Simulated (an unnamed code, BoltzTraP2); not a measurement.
# Carriers in LiHF2

How do electrons and holes move in LiHF2? Find the band edges, their curvature and the transport coefficients against doping.

Method: DFT LDA, scalar-relativistic, plane waves, PAW, in the unnamed code.

Most raw output is cut from this account.

## (1) Starting point

It takes space group R-3m (No. 166, trigonal). The conventional cell has a = 2.934 Å, b = 2.934 Å, c = 13.100 Å, α = 90.00°, β = 90.00°, γ = 120.00°. Li has 6 F at 1.99 Å nearest. Nearest to H lie 2 F at 1.14 Å. Nearest to F lie 1 H at 1.14 Å and 3 Li at 1.99 Å. Farther neighbours and most contacts between anions are not listed.

## (2) A first look on a coarse mesh

A cheap first run: it tells metal from semiconductor and sets the mesh and the occupations of what follows.

input.yaml

```yaml
crystal:
  lattice:
    - [1.466984, 0.846963, 4.366689]
    - [-1.466984, 0.846963, 4.366689]
    - [0.0, -1.693927, 4.366689]
  atoms:
    - { symbol: Li, position: [1.0, 0.0, 0.0] }
    - { symbol: H, position: [0.5, 0.5, 0.5] }
    - { symbol: F, position: [0.413302, 0.413302, 0.413302] }
    - { symbol: F, position: [0.586698, 0.586698, 0.586698] }
kpoints:
  mp_grid: { grid: [9, 9, 9] }
hamiltonian:
  xc: lda
scf:
  occupations: { method: gaussian, width: 0.1 }
output:
  forces: true
  stress: true
  eigenvalues: true
```

Command:

```
$ dft run input.yaml --threads 2 --pin off --max-ram 5120MiB --backend cpu --events-out ev --progress --plain --runs-dir out
```

It took 1.1 s on 2 threads of Arm Neoverse V2, shared host; peak memory 0.28 GiB.

This step gave:

```yaml
free_energy: -1808.7675 eV
pressure: -2.009 GPa
energy_per_atom: -452.1919 eV
volume_per_atom: 8.138 Å³
vbm_k: 0.3333, 0.4444, 0.4444
cbm_k: 0, 0, 0
gap_on_the_ground_state_mesh: 8.086 eV
direct_gap_on_the_ground_state_mesh: 8.289 eV
```

Force by atom:

| atom | x (eV/Å) | y (eV/Å) | z (eV/Å) | size |
| --- | --- | --- | --- | --- |
| Li1 | 0.000 | 0.000 | 0.000 | 0.000 |
| H2 | 0.000 | 0.000 | 0.000 | 0.000 |
| F3 | 0.000 | 0.000 | -0.189 | 0.189 |
| F4 | 0.000 | 0.000 | 0.189 | 0.189 |

The cell starts stretched (-2.0 GPa), and the mesh shows a gap of 8.09 eV.

## (3) Relaxing the structure

Gaps and masses hang on the geometry, which is therefore relaxed at this level first.

input.yaml, the sections that differ from step 2:

```yaml
scf:
  occupations: { method: gaussian, width: 0.02 }
output:
  forces: true
  stress: true
  eigenvalues: true
  write_density: true
  write_potential: true
  elf: true
  volumetric_format: npy
relax:
  adjacent_minimum: "off"
  f_tol: 0.005
  max_steps: 80
  cell: { stress_tol: 0.05 }
# crystal, kpoints, hamiltonian: as in step 2
```

Wall time 11 s (2 threads); peak memory 0.32 GiB.

Step by step:

```csv
step,energy less that of the first step (eV),largest force component (eV/Å),pressure (GPa),volume (Å³)
1,0.0000,0.1888,-2.01,32.55
2,-0.0086,0.1156,-1.31,32.13
3,-0.0177,0.0083,0.05,31.38
4,-0.0176,0.0009,0.00,31.40
5*,-0.0111,0.0001,-0.39,31.40
6,-0.0124,0.0089,-0.06,31.24
7,-0.0126,0.0002,0.00,31.22
8*,-0.0113,0.0003,-0.04,31.22
```

Relaxation steps marked * repeat the geometry before them on a plane-wave basis chosen anew for their cell, so energy and pressure can jump there.

Forces are held to the 12 operations that the run works with; a distortion that breaks them can't arise in this run.

```csv
"conventional cell, symmetrised",before,after,change
a (Å),2.934,2.886,-1.6 %
b (Å),2.934,2.886,-1.6 %
c (Å),13.100,12.989,-0.8 %
volume (Å³/atom),8.14,7.81,-4.1 %
```

The atoms that moved most (Å, as changes of fractional coordinates times the final cell):

| atom | dx | dy | dz | length |
| --- | --- | --- | --- | --- |
| F4 | 0.000 | 0.000 | 0.010 | 0.010 |
| F3 | 0.000 | 0.000 | -0.010 | 0.010 |

Final coordinates:

```cif
data_structure
_symmetry_space_group_name_H-M 'P 1'
_symmetry_Int_Tables_number 1
_cell_length_a 4.6391
_cell_length_b 4.6391
_cell_length_c 4.6391
_cell_angle_alpha 36.240
_cell_angle_beta 36.240
_cell_angle_gamma 36.240
_cell_volume 31.22
loop_
_atom_site_label
_atom_site_type_symbol
_atom_site_fract_x
_atom_site_fract_y
_atom_site_fract_z
_atom_site_occupancy
Li1 Li 0.00000 0.00000 0.00000 1
H2 H 0.50000 0.50000 0.50000 1
F3 F 0.41251 0.41251 0.41251 1
F4 F 0.58749 0.58749 0.58749 1
```

This step gave:

| Quantity | Value |
| --- | --- |
| free energy | -1808.7788 eV |
| pressure | -0.03953 GPa |
| energy per atom | -452.1947 eV |
| volume per atom | 7.805 Å³ |
| gap on the ground-state mesh | 8.256 eV |
| direct gap on the ground-state mesh | 8.476 eV |

Electrostatic potential energy in the ac plane of the conventional cell at fractional y = 0.000, with atoms of Li and H and F within 0.2 Å of it. With pseudopotentials it is smooth inside the atoms' cores, unlike the true potential.

Ten even steps from '0' (-38 eV) to '9' (8 eV), each cell a mean:
```
34579999998753
88999999999998
99999999999999
99999999999999
99999999999999
99999999999999
99999999999999
99999988899999
56899999999976
00169999999510
11479999999731
13789999999862
24799999999863
00269999999510
01379999999620
88999988999998
99999998999999
99999999999999
99999999999999
99999999999999
99999999999999
99999999999999
77899999999887
12478999998642
```
Columns run along a (2.9 Å; values clipped at the 3rd and 97th percentile), rows up along c (13.0 Å), edges of the conventional cell, whose origin can differ from the input's. Atoms in or near the plane, at fractional coordinates: Li at (0.00, 0.00), H at (0.00, 0.50), F at (0.00, 0.41), F at (0.00, 0.59).

ELF in the ac plane of the conventional cell at fractional y = 0.000, with atoms of Li and H and F within 0.2 Å of it. It is the smooth field of the valence electrons, not physical close to the nuclei.

Ten even steps from '0' (0.01) to '9' (0.88), each cell a mean:
```
76301233221147
00014677763100
00013455543100
00000111110000
00001222211000
00014567653100
00013566653100
11100111110011
77753100013677
67887310147987
78875300136788
76531000001357
87642100013467
77886310147887
78886300137888
66531000002356
00001222211000
00024677763100
00013456542100
00000111110000
00001222211000
00024566653100
11013566652101
98510111110169
```
Columns run along a (2.9 Å), rows up along c (13.0 Å), edges of the conventional cell, whose origin can differ from the input's. Atoms in or near the plane, at fractional coordinates: Li at (0.00, 0.00), H at (0.00, 0.50), F at (0.00, 0.41), F at (0.00, 0.59).

Valence density in the ac plane of the conventional cell at fractional y = 0.000, with atoms of Li and H and F within 0.2 Å of it. It is the smooth field of the valence electrons, not physical close to the nuclei.

Values in e/Å³, 24 rows by 14 columns, each cell a mean:
```
 4  2  1  0  0  0  0  0  0  0  0  0  1  3
 0  0  0  0  0  0  0  0  0  0  0  0  0  0
 0  0  0  0  0  0  0  0  0  0  0  0  0  0
 0  0  0  0  0  0  0  0  0  0  0  0  0  0
 0  0  0  0  0  0  0  0  0  0  0  0  0  0
 0  0  0  0  0  0  0  0  0  0  0  0  0  0
 0  0  0  0  0  0  0  0  0  0  0  0  0  0
 0  0  0  0  0  0  0  0  0  0  0  0  0  0
 2  1  1  0  0  0  0  0  0  0  0  1  1  2
11  9  4  1  0  0  0  0  0  0  1  2  5  9
 6  5  3  1  0  0  0  0  0  0  0  1  3  5
 1  1  1  0  0  0  0  0  0  0  0  0  1  1
 2  1  1  0  0  0  0  0  0  0  0  0  1  1
 9  7  4  1  0  0  0  0  0  0  1  2  4  8
 8  6  3  1  0  0  0  0  0  0  1  2  4  7
 1  1  0  0  0  0  0  0  0  0  0  0  0  1
 0  0  0  0  0  0  0  0  0  0  0  0  0  0
 0  0  0  0  0  0  0  1  0  0  0  0  0  0
 0  0  0  0  0  0  0  0  0  0  0  0  0  0
 0  0  0  0  0  0  0  0  0  0  0  0  0  0
 0  0  0  0  0  0  0  0  0  0  0  0  0  0
 0  0  0  0  0  0  0  0  0  0  0  0  0  0
 0  0  0  0  0  0  0  0  0  0  0  0  0  0
 6  4  1  0  0  0  0  0  0  0  0  0  2  5
```
Columns run along a (2.9 Å), rows up along c (13.0 Å), edges of the conventional cell, whose origin can differ from the input's. Atoms in or near the plane, at fractional coordinates: Li at (0.00, 0.00), H at (0.00, 0.50), F at (0.00, 0.41), F at (0.00, 0.59).

## (4) Tighter thresholds

The runs that follow take small differences, which need a base closer to rest than an ordinary relaxation gives.

input.yaml

```yaml
crystal:
  lattice:
    - [1.4427882707, 0.8329940312, 4.3296108738]
    - [-1.4427882707, 0.8329940312, 4.3296108738]
    - [0.0, -1.6659885581, 4.3296107784]
  atoms:
    - { symbol: Li, position: [1.0, 0.0, 0.0] }
    - { symbol: H, position: [0.5, 0.5, 0.5] }
    - { symbol: F, position: [0.4125119008, 0.4125119008, 0.4125119008] }
    - { symbol: F, position: [0.5874880992, 0.5874880992, 0.5874880992] }
kpoints:
  mp_grid: { grid: [9, 9, 9] }
hamiltonian:
  xc: lda
scf:
  occupations: { method: fixed }
output:
  forces: true
  stress: true
  eigenvalues: true
relax:
  adjacent_minimum: "off"
  f_tol: 0.001
  max_steps: 60
  cell: { stress_tol: 0.01 }
```

The job ended after 4.2 s (2 threads; peak memory 0.31 GiB).

Little changed from the start: no atom moved by 0.005 Å and no cell edge by 0.1 %.

This step gave:

```yaml
pressure: -0.006803 GPa
volume_per_atom: 7.800 Å³
gap_on_the_ground_state_mesh: 8.259 eV
direct_gap_on_the_ground_state_mesh: 8.479 eV
```

## (5) Band mesh and path

Transport needs the bands over the whole zone. They are solved at fixed density on 15×15×15 points, with empty bands.

input.yaml

```yaml
crystal:
  lattice:
    - [1.4422707293, 0.8326952286, 4.3297484137]
    - [-1.4422707293, 0.8326952286, 4.3297484137]
    - [0.0, -1.6653909529, 4.3297483183]
  atoms:
    - { symbol: Li, position: [1.0, 0.0, 0.0] }
    - { symbol: H, position: [0.5, 0.5, 0.5] }
    - { symbol: F, position: [0.4125168872, 0.4125168872, 0.4125168872] }
    - { symbol: F, position: [0.5874831128, 0.5874831128, 0.5874831128] }
kpoints:
  mp_grid: { grid: [9, 9, 9] }
  band_path:
    path:
      - [[0.0, 0.0, 0.0], [0.5, 0.5, 0.5], [0.80867545, 0.19132455, 0.5]]
      - [[0.5, -0.19132455, 0.19132455], [0.5, 0.0, 0.0], [0.0, 0.0, 0.0], [0.34566227, -0.34566227, 0.0]]
      - [[0.65433773, 0.0, 0.34566227], [0.5, 0.0, 0.5], [0.0, 0.0, 0.0]]
    npoints: 8
hamiltonian:
  xc: lda
scf:
  occupations: { method: gaussian, width: 0.01 }
  n_extra_bands: 10
output:
  eigenvalues: true
  boltztrap: { nscf_kmesh: [15, 15, 15] }
checkpoint:
  read: start.run
  write: ck
  compress: false
  write_wavefunctions: false
  write_every: 100000
```

The job ended after 4.5 s (2 threads; peak memory 0.31 GiB).

The electronic bands at the labelled points (eV, zero at the Fermi level of the run; v1 is the highest filled band, c1 the lowest empty one):

```csv
point,v4,v3,v2,v1,c1
Γ,-4.52,-4.44,-4.35,-4.35,4.13
halfway,-4.66,-4.66,-4.21,-4.21,4.60
T,-4.73,-4.73,-4.13,-4.13,4.98
halfway,-5.88,-5.20,-4.69,-4.37,6.76
H2,-6.16,-5.82,-5.14,-4.72,9.84
jump to H0,-6.16,-5.82,-5.14,-4.72,9.84
halfway,-5.63,-5.41,-5.32,-4.61,8.54
L,-5.80,-4.96,-4.77,-4.70,7.62
halfway,-5.14,-4.76,-4.55,-4.51,5.71
Γ,-4.52,-4.44,-4.35,-4.35,4.13
halfway,-5.67,-4.88,-4.72,-4.45,6.34
S0,-6.07,-5.51,-5.47,-4.66,10.14
jump to S2,-6.07,-5.51,-5.47,-4.66,10.14
halfway,-5.77,-5.62,-5.32,-4.49,9.64
F,-5.86,-5.39,-5.30,-4.29,9.44
halfway,-5.36,-5.03,-4.71,-4.26,6.10
Γ,-4.52,-4.44,-4.35,-4.35,4.13
```

On this path the gap is indirect, 8.26 eV, with the valence top at T and the conduction bottom at Γ. The least direct gap is 8.48 eV.

## (6) Locating the extrema

An extremum need not lie on a mesh point. Small steps around each candidate give slope and curvature, and a Newton step moves towards the true extremum.

input.yaml, the sections that differ from step 5:

```yaml
kpoints:
  mp_grid: { grid: [9, 9, 9] }
output:
  eigenvalues: true
  eigenstates:
    kpoints:
      - [0.4, 0.466666667, 0.466666667]
      - [0.419597683, 0.447068983, 0.466666667]
      - [0.411314726, 0.477981392, 0.444037209]
      - [0.458832948, 0.525499614, 0.525499613]
      - [0.421858374, 0.460809731, 0.450665224]
      - [0.405856936, 0.444808293, 0.48266811]
      - [0.455458831, 0.494410188, 0.508267842]
      - [0.372256479, 0.411207836, 0.425065491]
      - [0.449601895, 0.516268562, 0.492266399]
      - [0.366399543, 0.43306621, 0.409064048]
      - [0.380402317, 0.48626435, 0.466666667]
      - [0.388685274, 0.455351941, 0.489296124]
      - [0.341167052, 0.407833719, 0.40783372]
      - [0.378141626, 0.472523602, 0.48266811]
      - [0.394143064, 0.488525041, 0.450665224]
      - [0.344541169, 0.438923145, 0.425065491]
      - [0.427743521, 0.522125498, 0.508267842]
      - [0.350398105, 0.417064771, 0.441066934]
      - [0.433600457, 0.500267124, 0.524269285]
# crystal, hamiltonian, scf, checkpoint: as in step 5
```

The job ended after 1.4 s (2 threads; peak memory 0.29 GiB; 2.5 s of CPU time).

## (7) Search between mesh points

input.yaml, the sections that differ from step 6:

```yaml
output:
  eigenvalues: true
  eigenstates:
    kpoints:
      - [0.388182474, 0.450191034, 0.450191034]
      - [0.394715035, 0.443658473, 0.450191034]
      - [0.391954049, 0.453962609, 0.442647881]
      - [0.407793456, 0.469802016, 0.469802016]
      - [0.395468598, 0.448238722, 0.44485722]
      - [0.390134786, 0.442904909, 0.455524848]
      - [0.406668751, 0.459438874, 0.464058092]
      - [0.378934633, 0.431704757, 0.436323975]
      - [0.404716439, 0.466724999, 0.458724278]
      - [0.376982321, 0.438990881, 0.430990161]
      - [0.381649913, 0.456723595, 0.450191034]
      - [0.384410899, 0.446419459, 0.457734186]
      - [0.368571491, 0.430580051, 0.430580052]
      - [0.380896349, 0.452143346, 0.455524848]
      - [0.386230162, 0.457477159, 0.44485722]
      - [0.369696197, 0.440943193, 0.436323975]
      - [0.397430314, 0.468677311, 0.464058092]
      - [0.371648509, 0.433657069, 0.44165779]
      - [0.399382626, 0.461391186, 0.469391907]
# crystal, kpoints, hamiltonian, scf, checkpoint: as in step 6
```

Elapsed: 1.4 s, on 2 threads; peak memory 0.29 GiB.

## (8) Curvature at the band edges

The curvature is taken from levels at small steps around each extremum, in 13 directions and at two step lengths.

input.yaml, the sections that differ from step 7:

```yaml
output:
  eigenvalues: true
  eigenstates:
    kpoints:
      - [0.0, 0.0, 0.0]
      - [0.001836356, -0.001836356, 0.0]
      - [0.00106022, 0.00106022, -0.002120442]
      - [0.005512807, 0.005512807, 0.005512807]
      - [0.002048189, -0.000548811, -0.001499379]
      - [0.000548811, -0.002048189, 0.001499379]
      - [0.005196643, 0.002599643, 0.003898143]
      - [-0.002599643, -0.005196643, -0.003898143]
      [... 98 more points cut here ...]
# crystal, kpoints, hamiltonian, scf, checkpoint: as in step 7
```

The job ended after 2.1 s (2 threads; peak memory 0.29 GiB).

This step gave:

```yaml
gap: 8.255 eV
least_direct_gap_at_the_extrema: 8.479 eV
```

Principal masses from central differences at 0.008 and 0.03 1/Å; none where several bands meet, where no mass tensor could be fitted or where the gap at the point is too small for a parabola. Band extrema:

| band | point | k1 | k2 | k3 | valleys in the zone | degeneracy | E - E_VBM (eV) | direct gap there (eV) | m1 (m_e) | m2 (m_e) | m3 (m_e) | DOS mass of one valley (m_e) | conductivity mass (m_e) | non-parabolicity (1/eV) |
| --- | --- | --- | --- | --- | --- | --- | --- | --- | --- | --- | --- | --- | --- | --- |
| conduction | Γ | 0 | 0 | 0 | 1 | 1 | 8.255 | 8.479 | 0.752 | 0.753 | 0.807 | 0.771 | 0.77 | - |
| valence | (0.38,0.44,0.44) | 0.3769 | 0.4428 | 0.4428 | 6 | 1 | 0 | 9.209 | 1.89 | 3.8 | 39.1 | 6.55 | 3.67 | - |

Cartesian directions of the cell. Directional masses, by row:

```
      band             point  branch from the edge  offset from the edge (eV)  m along 100 (m_e)  m along 010 (m_e)  m along 001 (m_e)  m along 110 (m_e)  m along 101 (m_e)  m along 011 (m_e)  m along 111 (m_e)
conduction                 Γ                     1                          0              0.754              0.754              0.809              0.753               0.78              0.781              0.769
   valence  (0.38,0.44,0.44)                     1                          0               4.89               2.37               5.19               7.87               9.62               3.97               20.8
   valence  (0.38,0.44,0.44)                     2                     0.0912               2.35               4.42               5.37                  2               2.24               3.47               1.84
```

The refined gap is 8.255 eV, 3 meV under the value on the ground-state mesh, which misses an extremum.

[end of part 1 of 2]

[Launcher and loader lines and one remark on files are left out of these logs.]

[Logs are printed without paths, hosts, clocks, repeated set-up lines and the standing remarks that a program may print on its own settings, such as how far it seeks lower states.]

[Hosts, paths, dates, database ids (printed as entryN), source tags and the programs' standing remarks are cut or masked in the printed files.]
